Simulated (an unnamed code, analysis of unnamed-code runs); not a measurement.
## V_Cl (0) in a 24-atom cell of SrClF (P4/nmm)

Wanted: the geometry of V_Cl at charge 0 in SrClF (P4/nmm), and the states that it brings. We take a cell of 24 host atoms with 1 Cl taken out.

Calculated with the unnamed code; plane-wave PAW DFT, LDA; relaxation and single points of a defect supercell.

## (1) The structure

The cell holds 23 atoms: 8 Sr, 7 Cl and 8 F. Its edges and angles: a = 8.860 Å, b = 8.860 Å, c = 8.860 Å, α = 126.1°, β = 126.1°, γ = 79.8°. It derives from SrClF (space group P4/nmm). Nearest the centre at fractional (0.322, 0.572, 0.250): Sr5 at 3.00 Å, Sr1 at 3.03 Å, Sr2 at 3.03 Å, Sr3 at 3.03 Å, Sr4 at 3.03 Å, F22 at 3.15 Å, F17 at 3.15 Å, F23 at 3.15 Å.

The host's dielectric constants go in as inputs: (3.08, 3.08, 3.02) for the electrons alone, (7.75, 7.75, 7.61) with the ions, computed on the host (DFPT, PBEsol, on the LDA cell), and a cell off the functional's own equilibrium shifts the ionic part.

The cell's shortest repeat is 8.0 Å.

The run is spin-polarised, with the moment locked to 1 μB.

## (2) Relaxation, LDA

Random displacements of about 0.08 Å break the site symmetry at the start, so that the relaxation can reach a distorted minimum if there is one. Forces are taken at the zone centre alone. The electron count is odd, so at least one spin is unpaired; this run locks the moment at 1 μB.

File q0_M1.relax_smeared/input.yaml:

```yaml
crystal:
  lattice:
    - [-4.01812889, 4.01812889, 6.79821378]
    - [4.01812889, -4.01812889, 6.79821378]
    - [4.01812889, 4.01812889, -6.79821378]
  atoms:
    - { symbol: Sr, position: [0.14902938, 0.39902938, 0.75] }
    - { symbol: Sr, position: [0.14902938, 0.89902938, 0.25] }
    - { symbol: Sr, position: [0.64902938, 0.39902938, 0.25] }
    - { symbol: Sr, position: [0.64902938, 0.89902938, 0.75] }
    - { symbol: Sr, position: [0.10097062, 0.35097062, 0.25] }
    - { symbol: Sr, position: [0.10097062, 0.85097062, 0.75] }
    - { symbol: Sr, position: [0.60097062, 0.35097062, 0.75] }
    - { symbol: Sr, position: [0.60097062, 0.85097062, 0.25] }
    - { symbol: Cl, position: [0.32194763, 0.07194763, 0.75] }
    - { symbol: Cl, position: [0.32194763, 0.57194763, 0.25] }
    - { symbol: Cl, position: [0.82194763, 0.07194763, 0.25] }
    - { symbol: Cl, position: [0.82194763, 0.57194763, 0.75] }
    - { symbol: Cl, position: [0.42805237, 0.17805237, 0.25] }
    - { symbol: Cl, position: [0.42805237, 0.67805237, 0.75] }
    - { symbol: Cl, position: [0.92805237, 0.17805237, 0.75] }
    - { symbol: Cl, position: [0.92805237, 0.67805237, 0.25] }
    - { symbol: F, position: [0.25, 0.25, 0.5] }
    - { symbol: F, position: [0.25, 0.75, 0.0] }
    - { symbol: F, position: [0.75, 0.25, 0.0] }
    - { symbol: F, position: [0.75, 0.75, 0.5] }
    - { symbol: F, position: [0.0, 0.0, 0.0] }
    - { symbol: F, position: [0.0, 0.5, 0.5] }
    - { symbol: F, position: [0.5, 0.0, 0.5] }
    - { symbol: F, position: [0.5, 0.5, 0.0] }
  supercell: [1, 1, 1]
  defects: [{ vacancy: 9 }]
basis:
  ecutwfc: 420
  xc_grid: 2
hamiltonian:
  xc: lda
kpoints:
  mp_grid: { grid: [1, 1, 1] }
magnetization:
  spin_polarized: true
  initial_magnetization: 1
  spin_locking: { lock_magnetization: hard }
scf:
  occupations: { method: fermi_dirac, width: 0.01 }
  max_iter: 100
output:
  forces: true
  charged_corrections: { epsilon: [3.08, 3.08, 3.02], static_epsilon: [7.75, 7.75, 7.61] }
relax:
  f_tol: 0.01
  max_steps: 80
  random_displacement: { amplitude: 0.08, seed: 8 }
checkpoint:
  write: "../q0_M1.relax_smeared.run"
  compress: false
  write_wavefunctions: true
  write_every: 100000
```

The run is started by

```
$ dft run input.yaml --threads 4 --pin off --max-ram 7536MiB --backend cpu --events-out ev --progress --plain --runs-dir out
```

Numbers of over 12 decimals in the logs are rounded to 6 here.

Output:

```text
[... repeated set-up lines and file paths are left out, and long positions are rounded to six places ...]
Engine: dft, x86_64-unknown-linux-gnu
Pseudopotentials: kind: paw
Pseudopotential: Sr, paw, valence charge 10, recommended cutoff 420 eV (normal), Sr.paw
Pseudopotential: Cl, paw, valence charge 7, recommended cutoff 420 eV (normal), Cl.paw
Pseudopotential: F, paw, valence charge 7, recommended cutoff 420 eV (normal), F.paw
Functional definition: SPW92
  exchange = slater_x
  correlation = pw_c
Crystal: 23 atoms, lattice volume = 439.038 Å³
Basis set: ecut = 420 eV, 8603 PW (Γ), exchange–correlation on 120×120×120 points (8 copies of the dense FFT grid, shifted against one another)
Bands: 116, of which v1, the nominal top of the filled ones, is band 93 counted from 1 (92 counted from 0)
Symmetry: 1 space group operations
k-points: 1
Non-local potential: Sr, projectors of the file, l = 0: 3, l = 1: 2, l = 2: 2
Non-local potential: Cl, projectors of the file, l = 0: 2, l = 1: 2, l = 2: 2
Non-local potential: F, projectors of the file, l = 0: 2, l = 1: 2, l = 2: 1
PAW form: soft (Blöchl's): semilocal exchange-correlation on the pseudo side does not see the compensation charge
PAW frozen core: Sr, regenerated for the run's functional, and the local potential with it (the file was generated under x = pbe(κ = 0.804, μ = 0.219515), c = pbe(β = 0.066725))
PAW frozen core: Cl, regenerated for the run's functional, and the local potential with it (the file was generated under x = pbe(κ = 0.804, μ = 0.219515), c = pbe(β = 0.066725))
PAW frozen core: F, regenerated for the run's functional, and the local potential with it (the file was generated under x = pbe(κ = 0.804, μ = 0.219515), c = pbe(β = 0.066725))
PAW one-centre angular grid: Sr, 110 points (default); XC on 64 Gauss nodes
PAW one-centre angular grid: Cl, 110 points (default); XC on 64 Gauss nodes
PAW one-centre angular grid: F, 110 points (default); XC on 64 Gauss nodes
Initial density: superposition of atomic densities (chi_scale 0.1, normalization cell, long waves kept (reshape's long-wave potential 0.19 eV rms))
Starting moments: Σ|m| = 1 μB on 23 of 23 sites
Initial wavefunctions: pseudopotential atomic-orbital guess
Functional: x = slater, c = lda
SCF iter   1: F=—  HF=-41296.474660 eV  |F-HF|=—  |Δ(HF+E_count)|=         —  Δρ=8.54e-2 (↑8.54e-2 ↓8.32e-2)  dr2=1.26e2  dr2_m=3.76e-2  M=1.000 μB ∫|m|=1.026 μB  β_m=0.30  ethr=3.10e-3  ⟨swp⟩=10.0  Hψ=1378  notcnv=0  defer=16
preconditioner: auto → Resta (q_TF=auto, 2.362 Å⁻¹)  ε∞=3.7  [insulator: Δε(μ)=0.752 eV  Ē_g=14.079 eV  σ=0.010 eV  W_gap=1.00  n_scr=88 (ndim 8)  ℏωp=23.0 eV  f_vac=0.003  D(μ)=0.00/eV (n_scr^D=0)  ε∞_Penn≈3.7]
spin=Collinear: Resta preconditioning applied to the charge; magnetization (m = ρ↑ − ρ↓) channel mixes plain (no charge-response kernel on spin).
SCF iter   2: F=—  HF=-41270.440726 eV  |F-HF|=—  |Δ(HF+E_count)|=    2.60e1  Δρ=1.83e-2 (↑1.83e-2 ↓1.82e-2)  dr2=1.19e1  dr2_m=2.35e-2  M=1.000 μB ∫|m|=1.018 μB  β_m=0.34  ethr=3.10e-3  ⟨swp⟩=4.0  Hψ=554  notcnv=0  defer=36
SCF iter   3: F=—  HF=-41267.487917 eV  |F-HF|=—  |Δ(HF+E_count)|=    2.95e0  Δρ=1.13e-2 (↑1.07e-2 ↓1.13e-2)  dr2=4.03e0  dr2_m=1.01e-2  M=1.000 μB ∫|m|=1.017 μB  β_m=0.59  ethr=3.10e-3  ⟨swp⟩=3.0  Hψ=381  notcnv=0  defer=36
SCF iter   4: F=—  HF=-41265.925252 eV  |F-HF|=—  |Δ(HF+E_count)|=    1.56e0  Δρ=3.89e-3 (↑3.89e-3 ↓3.81e-3)  dr2=1.61e-1  dr2_m=1.80e-4  M=1.000 μB ∫|m|=1.034 μB  β_m=0.72  ethr=2.18e-3  ⟨swp⟩=5.0  Hψ=415  notcnv=0  defer=36
SCF iter   5: F=—  HF=-41265.918805 eV  |F-HF|=—  |Δ(HF+E_count)|=   6.45e-3  Δρ=2.49e-3 (↑2.47e-3 ↓2.49e-3)  dr2=6.35e-2  dr2_m=7.06e-5  M=1.000 μB ∫|m|=1.030 μB  β_m=0.65  ethr=8.69e-5  ⟨swp⟩=4.0  Hψ=462  notcnv=0  defer=36
SCF iter   6: F=—  HF=-41265.904738 eV  |F-HF|=—  |Δ(HF+E_count)|=   1.41e-2  Δρ=3.13e-4 (↑3.13e-4 ↓3.01e-4)  dr2=2.01e-3  dr2_m=2.39e-5  M=1.000 μB ∫|m|=1.030 μB  β_m=0.68  ethr=3.43e-5  ⟨swp⟩=4.0  Hψ=385  notcnv=0  defer=36
SCF iter   7: F=—  HF=-41265.906461 eV  |F-HF|=—  |Δ(HF+E_count)|=   1.72e-3  Δρ=1.21e-4 (↑1.21e-4 ↓1.15e-4)  dr2=1.94e-4  dr2_m=2.82e-6  M=1.000 μB ∫|m|=1.031 μB  β_m=0.84  ethr=1.09e-6  ⟨swp⟩=3.0  Hψ=394  notcnv=0  defer=36
SCF iter   8: F=—  HF=-41265.906760 eV  |F-HF|=—  |Δ(HF+E_count)|=   2.99e-4  Δρ=7.14e-5 (↑7.13e-5 ↓7.14e-5)  dr2=5.67e-5  dr2_m=3.04e-8  M=1.000 μB ∫|m|=1.031 μB  β_m=0.71  ethr=1.05e-7  ⟨swp⟩=2.5  Hψ=374  notcnv=0  defer=36
SCF iter   9: F=—  HF=-41265.906749 eV  |F-HF|=—  |Δ(HF+E_count)|=   1.18e-5  Δρ=1.68e-5 (↑1.66e-5 ↓1.68e-5)  dr2=5.04e-6  dr2_m=2.38e-8  M=1.000 μB ∫|m|=1.031 μB  β_m=0.75  ethr=3.06e-8  ⟨swp⟩=2.0  Hψ=364  notcnv=0  defer=36
SCF iter  10: F=-41265.906749 eV  HF=-41265.906749 eV  |F-HF|=4.46e-8  |Δ(HF+E_count)|=   5.42e-7  Δρ=4.20e-6 (↑3.72e-6 ↓4.20e-6)  dr2=4.02e-7  dr2_m=3.04e-9  M=1.000 μB ∫|m|=1.031 μB  ethr=1.35e-9  ⟨swp⟩=4.5  Hψ=686  notcnv=0
SCF 1 converged in 10 iterations: F = -41265.906749 eV  dr2 = 4.02e-7
  greatest PAW one-centre occupation: 0.987 electrons in one spin orbital (limit 2), on the Sr atom at site 7 (counted from 0), in its partial waves of l = 0
relax step   1: F+E_penalty+E_count = -41265.90674917 eV  Δ(F+E_penalty+E_count) = +0.000e0 eV  max|allowed force component| = 8.317e-1 eV/Å  Δτ_max = 0.0000 Å  (10 SCF iters, dr2 threshold 2.50e-6 eV, accepted)
[... the SCF cycles and remarks between the steps are left out from here to the last step ...]
relax step   2: F+E_penalty+E_count = -41266.03214835 eV  Δ(F+E_penalty+E_count) = -1.254e-1 eV  max|allowed force component| = 8.658e-1 eV/Å  Δτ_max = 0.1871 Å  (7 SCF iters, dr2 threshold 4.32e-5 eV, accepted)
relax step   3: F+E_penalty+E_count = -41266.33769391 eV  Δ(F+E_penalty+E_count) = -3.055e-1 eV  max|allowed force component| = 2.762e-2 eV/Å  Δτ_max = 0.0960 Å  (7 SCF iters, dr2 threshold 4.68e-5 eV, accepted)
relax step   4: F+E_penalty+E_count = -41266.33769574 eV  Δ(F+E_penalty+E_count) = -1.827e-6 eV  max|allowed force component| = 2.737e-2 eV/Å  Δτ_max = 0.0000 Å  (4 SCF iters, accepted)
SCF iter   1: F=—  HF=-41266.337499 eV  |F-HF|=—  |Δ(HF+E_count)|=         —  Δρ=2.07e-4 (↑2.07e-4 ↓1.97e-4)  dr2=6.90e-4  dr2_m=1.34e-6  M=1.000 μB ∫|m|=1.032 μB  β_m=0.30  ethr=5.80e-6  ⟨swp⟩=7.0  Hψ=587  notcnv=0  defer=31
SCF iter   2: F=—  HF=-41266.337325 eV  |F-HF|=—  |Δ(HF+E_count)|=   1.74e-4  Δρ=1.36e-4 (↑1.36e-4 ↓1.30e-4)  dr2=3.08e-4  dr2_m=6.73e-7  M=1.000 μB ∫|m|=1.032 μB  β_m=0.58  ethr=3.73e-7  ⟨swp⟩=2.5  Hψ=400  notcnv=0  defer=31
SCF iter   3: F=—  HF=-41266.337173 eV  |F-HF|=—  |Δ(HF+E_count)|=   1.52e-4  Δρ=2.49e-5 (↑2.49e-5 ↓2.40e-5)  dr2=6.59e-6  dr2_m=1.47e-8  M=1.000 μB ∫|m|=1.032 μB  β_m=0.62  ethr=1.66e-7  ⟨swp⟩=2.0  Hψ=352  notcnv=0  defer=31
SCF iter   4: F=—  HF=-41266.338198 eV  |F-HF|=—  |Δ(HF+E_count)|=   1.03e-3  Δρ=1.01e-5 (↑1.01e-5 ↓9.78e-6)  dr2=1.15e-6  dr2_m=1.98e-9  M=1.000 μB ∫|m|=1.032 μB  β_m=0.71  ethr=3.56e-9  ⟨swp⟩=2.0  Hψ=370  notcnv=0  defer=31
SCF iter   5: F=—  HF=-41266.338198 eV  |F-HF|=—  |Δ(HF+E_count)|=   1.83e-7  Δρ=4.64e-6 (↑4.64e-6 ↓4.63e-6)  dr2=2.35e-7  dr2_m=1.18e-10  M=1.000 μB ∫|m|=1.032 μB  β_m=0.63  ethr=6.20e-10  ⟨swp⟩=2.0  Hψ=374  notcnv=0  defer=31
SCF iter   6: F=-41266.338198 eV  HF=-41266.338198 eV  |F-HF|=1.93e-9  |Δ(HF+E_count)|=   5.61e-8  Δρ=1.17e-6 (↑1.17e-6 ↓1.16e-6)  dr2=1.74e-8  dr2_m=5.40e-11  M=1.000 μB ∫|m|=1.032 μB  ethr=5.41e-11  ⟨swp⟩=4.0  Hψ=685  notcnv=0
SCF 5 converged in 6 iterations: F = -41266.338198 eV  dr2 = 1.74e-8
relax step   5: F+E_penalty+E_count = -41266.33819813 eV  Δ(F+E_penalty+E_count) = -5.024e-4 eV  max|allowed force component| = 4.033e-3 eV/Å  Δτ_max = 0.0055 Å  (6 SCF iters, accepted)
NSCF: frozen V_eff on 1 k-points
the band table was solved once a step of the walk had ended and its energy, with any forces and stress, was formed, with the checks that follow a solve (1267 applications of the Hamiltonian). They found nothing against the state; [...]
SCF converged after 6 iterations
Stability checked in part: among states of this total moment the steps that led to this state did not find it unstable. No probe was made; neither looks for a lower state of another moment (fixed_total_moment; see scf.lower_state_search)
Magnetization: 1.0000 μB (93.0000 up, 92.0000 down)
Absolute magnetization: 1.0316 μB (∫|ρ↑−ρ↓|, with the PAW one-centre terms)
Spin contamination: 0.0006 ħ² per cell (⟨S²⟩ above its minimum at these occupations)
Per-site moments (μB) at R_I (Å): [(0.012408, 1.002416), (0.012413, 1.002367), (0.012417, 1.002460), [... 20 left out ...]
Free energy (F): -41266.338198 eV
Harris-Foulkes:  -41266.338198 eV  (|F-HF|=1.93e-9)
Internal energy: -41266.338198 eV  (E = F + TS)
E sigma→0 (E₀):  -41266.338198 eV
Fermi energy:    9.362535 (↑ 9.664466, ↓ 7.173908) eV
--- Per-component energies (eV) ---
  E_band       = -954.119784
  E_kinetic    = 4757.902054
  E_local      = -12460.902203  (includes V_loc(G=0)·N_el)
  E_nonlocal   = 2467.975449
  E_hartree    = 4063.097045
  E_xc         = -2753.484940
  E_vxc        = -2972.668937  (∫ρ·V_xc dr)
  E_paw        = -26655.062753  (= ΣΔE_a)
  E_vpaw       = -872.637071  (= ΣTr[D̂ρ^β])
  E_aug_tail   = 0.016967  (compensation charges beyond the density's cutoff)
  E_ewald      = -10690.472356
  E_core_change = 4.592539  (= ΣΔE_core)
  E_smearing   = -0.000000  (= −TS)
  E_closure    = -0.000000  (closes the sum)
  Σ components = -41266.338198   (vs F -41266.338198, Δ=0.00e0)
--- Forces (eV/Å), atoms counted from 1 ---
  atom   1  Sr     0.00029449     0.00038234    -0.00202395
  atom   2  Sr     0.00048603    -0.00052120    -0.00162062
  atom   3  Sr     0.00002491     0.00013225    -0.00109420
  atom   4  Sr    -0.00047605    -0.00011872    -0.00202477
  atom   5  Sr    -0.00038706     0.00002721     0.00403130
  atom   6  Sr     0.00060872     0.00001591     0.00218926
  atom   7  Sr    -0.00014995    -0.00051843     0.00158681
  atom   8  Sr    -0.00056570    -0.00025930     0.00303741
  atom   9  Cl    -0.00066088    -0.00051469    -0.00085101
  atom  10  Cl    -0.00010992     0.00003198     0.00140882
  atom  11  Cl     0.00019123    -0.00045441    -0.00201124
  atom  12  Cl    -0.00055457     0.00037912     0.00098133
  atom  13  Cl     0.00039668     0.00008226     0.00115428
  atom  14  Cl    -0.00004178     0.00020088     0.00026137
  atom  15  Cl    -0.00055420    -0.00034923     0.00002077
  atom  16  F      0.00027925     0.00046534    -0.00078535
  atom  17  F      0.00027303     0.00014823    -0.00024296
  atom  18  F     -0.00013827    -0.00015266    -0.00095888
  atom  19  F     -0.00006096     0.00007429    -0.00070601
  atom  20  F     -0.00010846     0.00009538    -0.00099599
  atom  21  F      0.00055970    -0.00016969    -0.00091463
  atom  22  F      0.00043158     0.00023673    -0.00014757
  atom  23  F      0.00019103     0.00069531    -0.00032882
  max |Σ_I F_I| component: 9.11e-5 eV/Å
--- Band table (eV) ---
  k-point 0 ↑: bands = ["-26.8515", "-26.8091", "-26.8006", "-26.7833", [... 108 left out ...] "13.2693", "13.3307", "13.3309", "13.6425"]
  k-point 0 ↓: bands = ["-26.8425", "-26.8067", "-26.7892", "-26.7748", [... 108 left out ...] "13.3111", "13.3882", "13.3885", "13.6893"]
--- Relaxed structure (5 steps of the walk, 5 accepted, 0 SCFs on fresh bases) ---
  F+E_penalty+E_count = -41266.33819813 eV   max|allowed force component| = 4.033e-3 eV/Å
  atoms:
    - { symbol: Sr, position: [0.147529, 0.397512, 0.746549] }
    - { symbol: Sr, position: [0.147552, 0.900012, 0.249083] }
    - { symbol: Sr, position: [0.650002, 0.397525, 0.249075] }
    - { symbol: Sr, position: [0.650043, 0.900048, 0.751606] }
    - { symbol: Sr, position: [0.101717, 0.351721, 0.249080] }
    - { symbol: Sr, position: [0.101151, 0.851133, 0.749066] }
    - { symbol: Sr, position: [0.601180, 0.351174, 0.749099] }
    - { symbol: Sr, position: [0.600337, 0.850341, 0.249096] }
    - { symbol: Cl, position: [0.321501, 0.071495, 0.749156] }
    - { symbol: Cl, position: [0.820029, 0.070043, 0.249064] }
    - { symbol: Cl, position: [0.821523, 0.571490, 0.749102] }
    - { symbol: Cl, position: [0.426565, 0.181613, 0.249113] }
    - { symbol: Cl, position: [0.426575, 0.676542, 0.744044] }
    - { symbol: Cl, position: [0.931586, 0.181597, 0.754077] }
    - { symbol: Cl, position: [0.931629, 0.676632, 0.249132] }
    - { symbol: F, position: [0.251195, 0.250424, 0.499806] }
    - { symbol: F, position: [0.250734, 0.748202, 0.001577] }
    - { symbol: F, position: [0.749709, 0.250474, -0.001654] }
    - { symbol: F, position: [0.745705, 0.748219, 0.496564] }
    - { symbol: F, position: [0.000456, -0.000292, -0.001667] }
    - { symbol: F, position: [0.000441, 0.501173, 0.499794] }
    - { symbol: F, position: [0.498217, -0.004308, 0.496569] }
    - { symbol: F, position: [0.498209, 0.500727, 0.001573] }
```

The job ended after 7.2 s (4 threads of AMD EPYC 9R14 (Zen 4), shared host; peak memory 0.7 GiB; 26 s of CPU time).

Relaxation path:

| step | energy less that of the first step (eV) | largest force component (eV/Å) |
| --- | --- | --- |
| 1 | 0.0000 | 0.8317 |
| 2 | -0.1254 | 0.8658 |
| 3 | -0.4309 | 0.0276 |
| 4 | -0.4309 | 0.0274 |
| 5 | -0.4314 | 0.0040 |

The atoms that moved most (Å, from the sites as typed, ahead of the random displacement, the mean shift of all atoms taken out):

| atom | dx | dy | dz | length |
| --- | --- | --- | --- | --- |
| Cl12 | 0.020 | -0.020 | 0.017 | 0.033 |
| Cl13 | -0.020 | -0.020 | 0.017 | 0.033 |
| Cl15 | -0.020 | 0.020 | 0.017 | 0.033 |
| Cl14 | 0.020 | 0.020 | 0.017 | 0.033 |
| F22 | -0.020 | 0.000 | -0.022 | 0.030 |
| F19 | 0.000 | -0.020 | -0.022 | 0.030 |
| F17 | 0.000 | 0.020 | -0.022 | 0.030 |
| F23 | 0.020 | 0.000 | -0.021 | 0.029 |

The relaxed structure:

```xyz
23
Lattice="-4.0181 4.0181 6.7982 4.0181 -4.0181 6.7982 4.0181 4.0181 -6.7982" Properties=species:S:1:pos:R:3 pbc="T T T"
Sr    4.0042    1.9953   -1.3699
Sr    4.0243   -2.0226    5.4282
Sr   -0.0137    2.0153    5.4280
Sr    4.0246    2.0155    5.4283
Sr    2.0054   -0.0037    1.3893
Sr    6.0234   -0.0037    1.3815
Sr    2.0054    4.0145    1.3818
Sr    2.0054   -0.0036    8.1686
Cl    2.0056    4.0148   -2.4212
Cl   -2.0128    4.0143    4.3577
Cl    2.0053    4.0147    4.3774
Cl    0.0167    1.9852    2.4410
Cl    3.9941    1.9853    2.4411
Cl    0.0164    6.0435    2.4413
Cl   -0.0236    2.0257    9.2397
F     2.0052    2.0114    0.0123
F     2.0052   -1.9926    6.7803
F    -2.0126    1.9993    6.8107
F     2.0054    1.9852    6.7803
F    -0.0097   -0.0037    0.0124
F     4.0202   -0.0038    0.0124
F    -0.0239    4.0145   -0.0181
F     0.0164   -0.0038    6.7803
```

The largest force component ends at 0.0040 eV/Å, within the tolerance of 0.01 eV/Å. The energy fell by 0.43 eV, counted from the randomly displaced start.

Neighbours of the ideal centre at the end:

| atom | distance (Å) |
| --- | --- |
| Sr5 | 2.988 |
| Sr4 | 3.038 |
| Sr2 | 3.042 |
| Sr3 | 3.043 |
| Sr1 | 3.048 |
| F22 | 3.117 |
| F19 | 3.117 |
| F17 | 3.122 |
| F23 | 3.122 |

(Continued in part 2 of 2.)

[Logs are printed without paths, hosts, clocks, repeated set-up lines and the standing remarks that a program may print on its own settings, such as how far it seeks lower states.]

[Hosts, paths, dates, database ids (printed as entryN), source tags and the programs' standing remarks are cut or masked in the printed files.]

[A defect's name tells the site on which it was built; relaxed atoms can leave that site.]

[For some hosts the program warned that the k-mesh of the response run may be too coarse for force constants and the static dielectric constant; such warnings are not shown here.]
